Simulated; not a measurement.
## Magnetic state of KCrF3 from several starts

Does KCrF3 prefer parallel or opposed moments?

Method: LDA with U = 2.8 eV on Cr d; plane-wave spin-polarised DFT, collinear, default PAW files, self-consistent single point.

**1. Set-up**

Symmetry: P4/mmm, No. 123, tetragonal system. The conventional cell has a = 4.094 Å, b = 4.094 Å, c = 4.601 Å, α = 90.00°, β = 90.00°, γ = 90.00°. K has 12 F at 2.89 to 3.08 Å nearest. Nearest to Cr lie 6 F at 2.05 to 2.30 Å. F has 2 Cr at 2.30 Å and 4 K at 2.89 Å nearest. Nearest to F lie 2 Cr at 2.05 Å and 4 K at 3.08 Å. Farther neighbours and most contacts between anions are not listed.

**2. Order 1, typed as ferro +**

The density is converged from the given moments; the state reached depends on that start.

All moments start parallel, the simplest order.

File input.yaml:

```yaml
crystal:
  lattice:
    - [4.09361, 0.0, 0.0]
    - [0.0, 4.09361, 0.0]
    - [0.0, 0.0, 4.600637]
  atoms:
    - { symbol: K, position: [0.5, 0.5, 0.5] }
    - { symbol: Cr, position: [0.0, 0.0, 0.0], spin: 3.0 }
    - { symbol: F, position: [0.0, 0.0, 0.5] }
    - { symbol: F, position: [0.0, 0.5, 0.0] }
    - { symbol: F, position: [0.5, 0.0, 0.0] }
magnetization:
  spin_polarized: true
kpoints:
  mp_grid: { grid: [6, 6, 6] }
hamiltonian:
  xc: lda
  hubbard:
    sites: [{ species: Cr, l: d, u_eff: 2.8 }]
    projectors: ortho-atomic
scf:
  occupations: { method: fermi_dirac, width: 0.05 }
checkpoint:
  write: ground.run
  compress: false
  write_wavefunctions: false
  write_every: 100000
```

On the command line:

```console
$ dft run input.yaml --threads 4 --pin off --max-ram 8192MiB --backend cpu --events-out ev --progress --plain --runs-dir out
```

Numbers of over 12 decimals in the logs are rounded to 6 here.

What it wrote:

```text
Engine: dft, aarch64-unknown-linux-gnu
Pseudopotentials: kind: paw
Pseudopotential: K, paw, valence charge 9, recommended cutoff 420 eV (normal), K.paw
Pseudopotential: Cr, paw, valence charge 14, recommended cutoff 420 eV (normal), Cr.paw
Pseudopotential: F, paw, valence charge 7, recommended cutoff 420 eV (normal), F.paw
Functional definition: SPW92
  exchange = slater_x
  correlation = pw_c
Crystal: 5 atoms, lattice volume = 77.096 Å³
Basis set: ecut = 420 eV, 1511 PW (Γ)
Bands: 29, of which v1, the nominal top of the filled ones, is band 22 counted from 1 (21 counted from 0)
Symmetry: 16 space group operations
Space group: P4/mmm (ITA 123), of the structure as read, at distance tolerance 4.3e-5 Å
Magnetic group: BNS 123.339 (UNI 999), of the structure as read, at distance tolerance 4.3e-5 Å
k-points: 40 of 216
Non-local potential: K, projectors of the file, l = 0: 3, l = 1: 2, l = 2: 2
Non-local potential: Cr, projectors of the file, l = 0: 3, l = 1: 2, l = 2: 3, l = 3: 1
Non-local potential: F, projectors of the file, l = 0: 2, l = 1: 2, l = 2: 1
PAW form: soft (Blöchl's): semilocal exchange-correlation on the pseudo side does not see the compensation charge
PAW frozen core: K, regenerated for the run's functional, and the local potential with it (the file was generated under x = pbe(κ = 0.804, μ = 0.219515), c = pbe(β = 0.066725))
PAW frozen core: Cr, regenerated for the run's functional, and the local potential with it (the file was generated under x = pbe(κ = 0.804, μ = 0.219515), c = pbe(β = 0.066725))
PAW frozen core: F, regenerated for the run's functional, and the local potential with it (the file was generated under x = pbe(κ = 0.804, μ = 0.219515), c = pbe(β = 0.066725))
PAW one-centre angular grid: K, 110 points (default); XC on 64 Gauss nodes
PAW one-centre angular grid: Cr, 590 points (default); XC on 64 Gauss nodes
PAW one-centre angular grid: F, 110 points (default); XC on 64 Gauss nodes
Initial density: superposition of atomic densities (chi_scale 0.1, normalization cell, long waves kept (reshape's long-wave potential 0.01 eV rms))
Starting moments: Σ|m| = 3 μB on 1 of 5 sites
Initial wavefunctions: pseudopotential atomic-orbital guess
Functional: x = slater, c = lda
SCF iter   1: F=—  HF=-7209.514827 eV  |F-HF|=—  |Δ(HF+E_count)|=         —  Δρ=1.43e-1 (↑1.43e-1 ↓1.08e-1)  dr2=4.00e1  dr2_m=9.66e-1  M=4.000 μB ∫|m|=4.185 μB  β_m=1.00  ethr=3.10e-3  ⟨swp⟩=6.6  Hψ=9910  notcnv=0
preconditioner: auto → Kerker (q_TF=auto, 2.485 Å⁻¹)  [metal: Δε(μ)=0.087 eV  Ē_g=12.005 eV  σ=0.050 eV  W_gap=0.36  n_scr=18 (ndim 8)  ℏωp=24.7 eV  f_vac=0.013  D(μ)=0.88/eV (n_scr^D=2)]
spin=Collinear: Kerker preconditioning applied to the charge; magnetization (m = ρ↑ − ρ↓) channel mixes plain (no charge-response kernel on spin).
SCF iter   2: F=—  HF=-7202.790647 eV  |F-HF|=—  |Δ(HF+E_count)|=    6.72e0  Δρ=3.02e-2 (↑3.02e-2 ↓2.15e-2)  dr2=2.32e0  dr2_m=8.81e-2  M=4.000 μB ∫|m|=4.121 μB  β_m=1.00  ethr=3.10e-3  ⟨swp⟩=3.5  Hψ=5651  notcnv=0  defer=115
SCF iter   3: F=—  HF=-7202.779293 eV  |F-HF|=—  |Δ(HF+E_count)|=   1.14e-2  Δρ=1.74e-2 (↑1.74e-2 ↓1.39e-2)  dr2=1.01e0  dr2_m=1.15e-2  M=4.000 μB ∫|m|=4.108 μB  β_m=1.00  ethr=3.10e-3  ⟨swp⟩=2.6  Hψ=3579  notcnv=0  defer=112
SCF iter   4: F=—  HF=-7202.712148 eV  |F-HF|=—  |Δ(HF+E_count)|=   6.71e-2  Δρ=9.78e-3 (↑9.78e-3 ↓8.42e-3)  dr2=2.20e-1  dr2_m=2.28e-3  M=4.000 μB ∫|m|=4.093 μB  β_m=0.30  ethr=2.30e-3  ⟨swp⟩=3.7  Hψ=5048  notcnv=0  defer=110
Mixer restart at iter 4: flushing history
spin-set hold released at iteration 4 (site moments contracting): the magnetisation degrees of freedom join the quasi-Newton model from the next iteration; the mixer history was flushed
SCF iter   5: F=—  HF=-7202.778460 eV  |F-HF|=—  |Δ(HF+E_count)|=   6.63e-2  Δρ=6.91e-3 (↑6.91e-3 ↓5.80e-3)  dr2=1.46e-1  dr2_m=2.22e-3  M=4.000 μB ∫|m|=4.088 μB  β_m=0.65  ethr=4.99e-4  ⟨swp⟩=2.2  Hψ=3244  notcnv=0  defer=104
SCF iter   6: F=—  HF=-7202.909243 eV  |F-HF|=—  |Δ(HF+E_count)|=   1.31e-1  Δρ=6.63e-3 (↑6.63e-3 ↓2.36e-3)  dr2=6.51e-2  dr2_m=7.09e-3  M=4.000 μB ∫|m|=4.069 μB  β_m=0.82  ethr=3.32e-4  ⟨swp⟩=3.2  Hψ=3811  notcnv=0  defer=104
SCF iter   7: F=—  HF=-7202.913535 eV  |F-HF|=—  |Δ(HF+E_count)|=   4.29e-3  Δρ=3.70e-3 (↑3.27e-3 ↓3.70e-3)  dr2=3.53e-2  dr2_m=1.07e-4  M=4.000 μB ∫|m|=4.053 μB  β_m=0.73  ethr=1.48e-4  ⟨swp⟩=2.6  Hψ=4862  notcnv=0  defer=108
SCF iter   8: F=—  HF=-7202.905860 eV  |F-HF|=—  |Δ(HF+E_count)|=   7.68e-3  Δρ=9.88e-4 (↑9.88e-4 ↓9.12e-4)  dr2=9.27e-3  dr2_m=4.29e-5  M=4.000 μB ∫|m|=4.052 μB  β_m=0.87  ethr=8.02e-5  ⟨swp⟩=2.1  Hψ=3918  notcnv=0  defer=107
SCF iter   9: F=—  HF=-7202.902367 eV  |F-HF|=—  |Δ(HF+E_count)|=   3.49e-3  Δρ=1.14e-3 (↑1.14e-3 ↓4.42e-4)  dr2=2.20e-3  dr2_m=1.52e-4  M=4.000 μB ∫|m|=4.052 μB  β_m=0.81  ethr=2.11e-5  ⟨swp⟩=3.0  Hψ=4026  notcnv=0  defer=107
SCF iter  10: F=—  HF=-7202.901513 eV  |F-HF|=—  |Δ(HF+E_count)|=   8.55e-4  Δρ=3.65e-4 (↑3.65e-4 ↓1.95e-4)  dr2=2.55e-4  dr2_m=1.90e-5  M=4.000 μB ∫|m|=4.052 μB  β_m=0.87  ethr=5.00e-6  ⟨swp⟩=2.0  Hψ=4610  notcnv=0  defer=104
SCF iter  11: F=—  HF=-7202.901489 eV  |F-HF|=—  |Δ(HF+E_count)|=   2.32e-5  Δρ=8.29e-5 (↑7.32e-5 ↓8.29e-5)  dr2=2.99e-5  dr2_m=6.48e-7  M=4.000 μB ∫|m|=4.053 μB  β_m=0.94  ethr=5.79e-7  ⟨swp⟩=2.4  Hψ=3734  notcnv=0  defer=104
SCF iter  12: F=—  HF=-7202.901492 eV  |F-HF|=—  |Δ(HF+E_count)|=   2.96e-6  Δρ=6.45e-5 (↑6.45e-5 ↓4.75e-5)  dr2=7.94e-6  dr2_m=2.38e-7  M=4.000 μB ∫|m|=4.053 μB  β_m=0.95  ethr=6.78e-8  ⟨swp⟩=2.4  Hψ=3487  notcnv=0  defer=104
SCF iter  13: F=—  HF=-7202.901492 eV  |F-HF|=—  |Δ(HF+E_count)|=   9.40e-8  Δρ=3.72e-5 (↑3.40e-5 ↓3.72e-5)  dr2=2.98e-6  dr2_m=1.95e-8  M=4.000 μB ∫|m|=4.053 μB  β_m=0.90  ethr=1.81e-8  ⟨swp⟩=2.0  Hψ=3376  notcnv=0  defer=104
SCF iter  14: F=—  HF=-7202.901492 eV  |F-HF|=—  |Δ(HF+E_count)|=   4.37e-7  Δρ=6.33e-6 (↑6.04e-6 ↓6.33e-6)  dr2=3.19e-7  dr2_m=1.42e-9  M=4.000 μB ∫|m|=4.053 μB  β_m=0.95  ethr=6.77e-9  ⟨swp⟩=2.0  Hψ=3332  notcnv=0  defer=104
SCF iter  15: F=-7202.901492 eV  HF=-7202.901492 eV  |F-HF|=1.76e-8  |Δ(HF+E_count)|=   7.25e-8  Δρ=2.06e-6 (↑2.06e-6 ↓1.89e-6)  dr2=3.15e-8  dr2_m=1.39e-10  M=4.000 μB ∫|m|=4.053 μB  ethr=2.27e-10  ⟨swp⟩=2.0  Hψ=4283  notcnv=0
SCF 1 converged in 15 iterations: F = -7202.901492 eV  dr2 = 3.15e-8
  greatest PAW one-centre occupation: 1.000 electrons in one spin orbital (limit 2), on the Cr atom at site 1 (counted from 0), in its partial waves of l = 0
Symmetry: 8 space group operations
k-points: 64 of 216
Initial density: read from a saved state, or passed on in memory by an earlier SCF of this step, an earlier step, the calling program or the single point that the run made first
Starting moments: Σ|m| = 3 μB on 1 of 5 sites; this step starts from the density that it was given
Initial wavefunctions: those read from a saved state, or passed on in memory by an earlier step or the calling program
iter 1 solved again at ethr=7.08e-11 eV; its pass at ethr=2.27e-6 eV (dr2=3.12e-8 eV) is discarded
SCF iter   1: F=—  HF=-7202.901492 eV  |F-HF|=—  |Δ(HF+E_count)|=         —  Δρ=2.03e-6 (↑2.03e-6 ↓1.88e-6)  dr2=3.10e-8  dr2_m=1.35e-10  M=4.000 μB ∫|m|=4.053 μB  ethr=7.08e-11  ⟨swp⟩=1.0  Hψ=18607  notcnv=0
preconditioner: auto → Kerker (q_TF=auto, 2.485 Å⁻¹)  [metal: Δε(μ)=0.079 eV  Ē_g=14.530 eV  σ=0.050 eV  W_gap=0.36  n_scr=18 (ndim 8)  ℏωp=24.7 eV  f_vac=0.074  D(μ)=0.23/eV (n_scr^D=0)]
spin=Collinear: Kerker preconditioning applied to the charge; magnetization (m = ρ↑ − ρ↓) channel mixes plain (no charge-response kernel on spin).
SCF iter   2: F=—  HF=-7202.901492 eV  |F-HF|=—  |Δ(HF+E_count)|=   8.10e-8  Δρ=1.57e-5 (↑1.57e-5 ↓1.47e-5)  dr2=4.19e-7  dr2_m=1.83e-8  M=4.000 μB ∫|m|=4.053 μB  ethr=2.27e-6  ⟨swp⟩=1.0  Hψ=12725  notcnv=0
SCF iter   3: F=-7202.901492 eV  HF=-7202.901492 eV  |F-HF|=2.41e-10  |Δ(HF+E_count)|=   9.27e-8  Δρ=1.07e-6 (↑1.07e-6 ↓6.05e-7)  dr2=5.53e-10  dr2_m=2.53e-10  M=4.000 μB ∫|m|=4.053 μB  ethr=2.27e-10  ⟨swp⟩=1.0  Hψ=7936  notcnv=0
an SCF along what the orbitals of the run's state read of its open shells (or to have them read: on a GPU, or by another smearing), with 8 of the crystal's symmetry operations given up (64 k-points in place of 40), reached no lower state that the run goes on to. This is no proof of a minimum
SCF converged after 15 iterations
Magnetization: 4.0000 μB (24.0000 up, 20.0000 down)
Absolute magnetization: 4.0580 μB (∫|ρ↑−ρ↓|, with the PAW one-centre terms)
Spin contamination: 0.0088 ħ² per cell (⟨S²⟩ above its minimum at these occupations)
Per-site moments (μB) at R_I (Å): [(0.00193666, 1.194030), (3.158533, 0.844307), (0.049225, 0.948881), (0.014325, 0.844307), (0.014325, 0.844307)]
Free energy (F): -7202.901492 eV
Harris-Foulkes:  -7202.901492 eV  (|F-HF|=1.76e-8)
Internal energy: -7202.899662 eV  (E = F + TS)
E sigma→0 (E₀):  -7202.900577 eV
Entropy (-TS):   -0.001830 eV (-0.366 meV/atom)
Fermi energy:    6.560788 eV
--- Per-component energies (eV) ---
  E_band       = -511.012581
  E_kinetic    = 1206.333862
  E_local      = -4409.284922  (includes V_loc(G=0)·N_el)
  E_nonlocal   = 332.449445
  E_hartree    = 1739.443652
  E_xc         = -501.275271
  E_vxc        = -638.683110  (∫ρ·V_xc dr)
  E_hubbard    = 0.706641  (on-site DFT+U / exact-exchange correction)
  E_vhub       = -4.805705  (the Hubbard potential's part of the band-sum identity)
  E_paw        = -2449.811409  (= ΣΔE_a)
  E_vpaw       = -475.911009  (= ΣTr[D̂ρ^β])
  E_aug_tail   = 0.006264  (compensation charges beyond the density's cutoff)
  E_ewald      = -3122.430302
  E_core_change = 0.962380  (= ΣΔE_core)
  E_smearing   = -0.001830  (= −TS)
  E_closure    = -0.000000  (closes the sum)
  Σ components = -7202.901492   (vs F -7202.901492, Δ=0.00e0)
Occupation matrices written to <dir>
```

It took 17 s on 4 threads of Arm Neoverse V1, shared host; peak memory 0.95 GiB.

Reading the cycles: dr2 is the Hartree energy of the density residual (eV), the measure of convergence; HF is the Harris–Foulkes estimate of the energy, which meets the free energy F at convergence.

Site moment by atom:

```csv
atom,site moment (μB)
K1,0.00
Cr2,3.16
F3,0.05
F4,0.01
F5,0.01
```

The run ends ferromagnetic, with moments up to 3.16 μB.

**3. Order 2, typed as antiferro q=(1/2,1/2,1/2) +−**

Wavevectors q are in fractions of the reciprocal vectors of the first cell as typed.

Opposed moments come next; the k mesh has the same density, so that energies compare.

The shells start from the occupation matrices of the lowest run so far, in the hope that the orders share one orbital state.

The cell is doubled to 10 atoms to hold this order.

File input.yaml:

```yaml
crystal:
  lattice:
    - [8.18722, 0.0, 0.0]
    - [4.09361, 4.09361, 0.0]
    - [4.09361, 0.0, 4.600637]
  atoms:
    - { symbol: K, position: [0.75, 0.5, 0.5] }
    - { symbol: K, position: [0.25, 0.5, 0.5] }
    - { symbol: Cr, position: [0.0, 0.0, 0.0], spin: 3.0 }
    - { symbol: Cr, position: [0.5, 0.0, 0.0], spin: -3.0 }
    - { symbol: F, position: [0.75, 0.0, 0.5] }
    - { symbol: F, position: [0.25, 0.0, 0.5] }
    - { symbol: F, position: [0.75, 0.5, 0.0] }
    - { symbol: F, position: [0.25, 0.5, 0.0] }
    - { symbol: F, position: [0.25, 0.0, 0.0] }
    - { symbol: F, position: [0.75, 0.0, 0.0] }
magnetization:
  spin_polarized: true
kpoints:
  mp_grid: { grid: [3, 6, 6] }
hamiltonian:
  xc: lda
  hubbard:
    occupation_matrices:
      a1_more:
        matrix:
          - [0.9608, 0.0, 0.0, 0.0, 0.0]
          - [0.0, 0.9937, 0.0, 0.0, 0.0]
          - [0.0, 0.0, 0.9937, 0.0, 0.0]
          - [0.0, 0.0, 0.0, 0.1855, 0.0]
          - [0.0, 0.0, 0.0, 0.0, 0.9903]
      a1_less:
        matrix:
          - [0.076, 0.0, 0.0, 0.0, 0.0]
          - [0.0, 0.0386, 0.0, 0.0, 0.0]
          - [0.0, 0.0, 0.0386, 0.0, 0.0]
          - [0.0, 0.0, 0.0, 0.1143, 0.0]
          - [0.0, 0.0, 0.0, 0.0, 0.0506]
    sites:
      - { site: 2, l: d, u_eff: 2.8, starting_ns: [{ spin: up, occupation_matrix: a1_more }, { spin: down, occupation_matrix: a1_less }] }
      - { site: 3, l: d, u_eff: 2.8, starting_ns: [{ spin: up, occupation_matrix: a1_less }, { spin: down, occupation_matrix: a1_more }] }
    projectors: ortho-atomic
scf:
  occupations: { method: fermi_dirac, width: 0.05 }
  lower_state_search: "off"
checkpoint:
  write: ground.run
  compress: false
  write_wavefunctions: false
  write_every: 100000
```

What it wrote:

```text
[...]
Crystal: 10 atoms, lattice volume = 154.192 Å³
Basis set: ecut = 420 eV, 3031 PW (Γ)
Bands: 57, of which v1, the nominal top of the filled ones, is band 44 counted from 1 (43 counted from 0)
Symmetry: 16 space group operations
[...]
k-points: 20 of 108
[...]
Starting moments: Σ|m| = 6 μB on 2 of 10 sites
Starting magnetic order: antiferromagnet; a translation exchanges its spin sublattices: spin-degenerate at every k-point
[...]
SCF iter   1: F=—  HF=-14418.370165 eV  |F-HF|=—  |Δ(HF+E_count)|=         —  Δρ=1.14e-1 (↑1.14e-1 ↓1.14e-1)  dr2=6.39e1  dr2_m=1.26e0  M=0.000 μB ∫|m|=7.388 μB  β_m=1.00  ethr=3.10e-3  ⟨swp⟩=6.9  Hψ=4501  notcnv=0  defer=6
[...]
spin=Collinear: Resta preconditioning applied to the charge; magnetization (m = ρ↑ − ρ↓) channel mixes plain (no charge-response kernel on spin).
SCF iter   2: F=—  HF=-14406.459539 eV  |F-HF|=—  |Δ(HF+E_count)|=    1.19e1  Δρ=2.53e-2 (↑2.53e-2 ↓2.53e-2)  dr2=3.42e0  dr2_m=2.08e-1  M=0.000 μB ∫|m|=7.793 μB  β_m=1.00  ethr=3.10e-3  ⟨swp⟩=4.0  Hψ=2774  notcnv=0  defer=146
[...]
SCF iter  13: F=-14405.826351 eV  HF=-14405.826351 eV  |F-HF|=1.93e-9  |Δ(HF+E_count)|=   1.15e-7  Δρ=9.37e-7 (↑9.37e-7 ↓9.37e-7)  dr2=9.16e-9  dr2_m=6.71e-11  M=0.000 μB ∫|m|=7.879 μB  ethr=1.14e-10  ⟨swp⟩=1.0  Hψ=2898  notcnv=0
SCF 1 converged in 13 iterations: F = -14405.826351 eV  dr2 = 9.16e-9
[...]
SCF converged after 13 iterations
Magnetization: 0.0000 μB (44.0000 up, 44.0000 down)
Absolute magnetization: 7.8775 μB (∫|ρ↑−ρ↓|, with the PAW one-centre terms)
[...]
Per-site moments (μB) at R_I (Å): [(-2.952072344225039e-17, 1.194030), (2.952072344225041e-17, 1.194030), (3.135573, 0.844307), (-3.135573, 0.844307), (-5.808744053131436e-17, 0.948881), (5.808744053131433e-17, 0.948881), (3.396176435555939e-17, 0.844307), (-3.39617643555594e-17, 0.844307), (-2.6595438545865797e-17, 0.844307), (2.138483546918592e-16, 0.844307)]
Free energy (F): -14405.826351 eV
[...]
Internal energy: -14405.826351 eV  (E = F + TS)
E sigma→0 (E₀):  -14405.826351 eV
Entropy (-TS):   -0.000000 eV (-0.000 meV/atom)
Fermi energy:    6.518381 eV
[...]
--- Specified on-site occupations, and those of the state reported ---
  electrons in the specified blocks: 8.8842 specified, 8.8878 found
  site 3 (l=d) ↓: largest change of an orbital's occupation 0.0255; electrons 4.1240 specified, 4.1098 found; spectral distance 0.0288
  site 2 (l=d) ↑: largest change of an orbital's occupation 0.0255; electrons 4.1240 specified, 4.1098 found; spectral distance 0.0288
[...]
Occupation matrices written to <dir>
```

Wall time 4.4 s (4 threads); peak memory 0.8 GiB; 16 s of CPU time.

Site moment by atom:

```csv
atom,site moment (μB)
K1,0.00
K2,0.00
Cr3,3.14
Cr4,-3.14
F5,0.00
F6,0.00
F7,0.00
F8,0.00
F9,0.00
F10,0.00
```

The run ends antiferromagnetic, with moments up to 3.14 μB, 2.34 meV an atom below the first run in free energy.

**4. Start 3: antiferro q=(0,1/2,1/2) +−**

A self-consistent run from these starting moments shows which magnetic state they lead to.

The shells start from the occupation matrices of the lowest run so far, in the hope that the orders share one orbital state.

This order needs a doubled cell of 10 atoms.

This run holds the same structure in another cell (a 8.187 → 4.094 Å, b 5.789 → 8.187 Å, α 62.0 → 48.3°, β 48.3 → 90.0°, γ 45.0 → 90.0°).

File input.yaml:

```yaml
crystal:
  lattice:
    - [4.09361, 0.0, 0.0]
    - [0.0, 8.18722, 0.0]
    - [0.0, 4.09361, 4.600637]
  atoms:
    - { symbol: K, position: [0.5, 0.0, 0.5] }
    - { symbol: K, position: [0.5, 0.5, 0.5] }
    - { symbol: Cr, position: [0.0, 0.0, 0.0], spin: 3.0 }
    - { symbol: Cr, position: [0.0, 0.5, 0.0], spin: -3.0 }
    - { symbol: F, position: [0.0, 0.75, 0.5] }
    - { symbol: F, position: [0.0, 0.25, 0.5] }
    - { symbol: F, position: [0.0, 0.25, 0.0] }
    - { symbol: F, position: [0.0, 0.75, 0.0] }
    - { symbol: F, position: [0.5, 0.0, 0.0] }
    - { symbol: F, position: [0.5, 0.5, 0.0] }
magnetization:
  spin_polarized: true
kpoints:
  mp_grid: { grid: [6, 3, 6] }
hamiltonian:
  xc: lda
  hubbard:
    occupation_matrices:
      a1_more:
        matrix:
          - [0.9741, 0.0, 0.0, 0.0, 0.0]
          - [0.0, 0.9931, 0.0, 0.0, 0.0]
          - [0.0, 0.0, 0.9931, 0.0, 0.0]
          - [0.0, 0.0, 0.0, 0.16, 0.0]
          - [0.0, 0.0, 0.0, 0.0, 0.9896]
      a1_less:
        matrix:
          - [0.0816, 0.0, 0.0, 0.0, 0.0]
          - [0.0, 0.0412, 0.0, 0.0, 0.0]
          - [0.0, 0.0, 0.0412, 0.0, 0.0]
          - [0.0, 0.0, 0.0, 0.1154, 0.0]
          - [0.0, 0.0, 0.0, 0.0, 0.0547]
    sites:
      - { site: 2, l: d, u_eff: 2.8, starting_ns: [{ spin: up, occupation_matrix: a1_more }, { spin: down, occupation_matrix: a1_less }] }
      - { site: 3, l: d, u_eff: 2.8, starting_ns: [{ spin: up, occupation_matrix: a1_less }, { spin: down, occupation_matrix: a1_more }] }
    projectors: ortho-atomic
scf:
  occupations: { method: fermi_dirac, width: 0.05 }
  lower_state_search: "off"
checkpoint:
  write: ground.run
  compress: false
  write_wavefunctions: false
  write_every: 100000
```

What it wrote:

```text
[...]
Crystal: 10 atoms, lattice volume = 154.192 Å³
Basis set: ecut = 420 eV, 3019 PW (Γ)
Bands: 57, of which v1, the nominal top of the filled ones, is band 44 counted from 1 (43 counted from 0)
Symmetry: 8 space group operations
[...]
k-points: 32 of 108
[...]
Starting moments: Σ|m| = 6 μB on 2 of 10 sites
[...]
Free energy (F): -14405.824742 eV
[...]
Internal energy: -14405.824741 eV  (E = F + TS)
E sigma→0 (E₀):  -14405.824742 eV
Entropy (-TS):   -0.000001 eV (-0.000 meV/atom)
Fermi energy:    6.386332 eV
[...]
--- Specified on-site occupations, and those of the state reported ---
  electrons in the specified blocks: 8.8880 specified, 8.8863 found
[...]
Occupation matrices written to <dir>
[key lines of the parts left out:]
SCF converged after 14 iterations
Magnetization: 0.0000 μB (44.0000 up, 44.0000 down)
```

Run time: 6.8 s. Hardware: 4 threads; peak memory 0.86 GiB; 26 s of CPU time.

Site moment by atom:

```csv
atom,site moment (μB)
K1,0.00
K2,0.00
Cr3,3.14
Cr4,-3.14
F5,0.00
F6,0.00
F7,0.00
F8,0.00
F9,0.02
F10,-0.02
```

The run ends antiferromagnetic, with moments up to 3.14 μB, 2.18 meV an atom below the first run in free energy.

(Continued in part 2 of 2.)

[Logs and program files are shortened in this print: banners, set-up blocks, solver, clock and traceback lines can be left out without a mark of their own.]

[Logs are printed without paths, hosts, clocks, repeated set-up lines and the standing remarks that a program may print on its own settings, such as how far it seeks lower states.]

[Hosts, paths, dates, database ids (printed as entryN), source tags and the programs' standing remarks are cut or masked in the printed files.]

[Where a cell is said to come from a database of computed structures, the database is the Materials Project.]
